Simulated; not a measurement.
Records of electronic-structure calculations.

```
! title: CrSe2 (model structure) sheet: optical absorption
! method: DFT, PBE, plane-wave PAW, default files, scalar-relativistic, independent-particle optical response without local fields (and 2 further levels or steps)
! program: unnamed code
! settings of one run: response mesh 21×21×1, line width 0.1 eV, carrier damping 0.05 eV, cutoff 420 eV, Fermi-Dirac occupations, smearing width 0.05 eV, geometry relaxed, collinear spin, starting moments 0 0 3 μB
! cost: 3 runs, 30 s in all on 4 threads of AMD EPYC 9R45, shared host (the runs of this entry)
! notes: The run is spin-polarised, with a total moment of 2.14 μB a cell (absolute 3.08). Values taken over the cell’s volume include its vacuum. The program’s warnings: optics band completion, optics on partly filled bands and stability check not made. The Fermi-Dirac width of 0.05 eV acts as an electron temperature of 580 K in the carriers’ term. The carriers’ damping of 0.05 eV is typed, not computed; it shapes the response at the lowest energies. The magnetic state comes from one start and need not be the lowest.
! gap on the path: 0 eV
! strongest absorbance peak: 1.77 eV
! peak absorbance: 16.3 %
CELL_PARAMETERS angstrom
3.44912 0.00000 0.00000
-1.72456 2.98703 0.00000
0.00000 0.00000 17.99000
ATOMIC_POSITIONS crystal
Se 0.00000 0.00000 0.41688
Se 0.66667 0.33333 0.58312
Cr 0.33333 0.66667 0.50000
```

[Logs are printed without paths, hosts, clocks, repeated set-up lines and the standing remarks that a program may print on its own settings, such as how far it seeks lower states.]

[Hosts, paths, dates, database ids (printed as entryN), source tags and the programs' standing remarks are cut or masked in the printed files.]
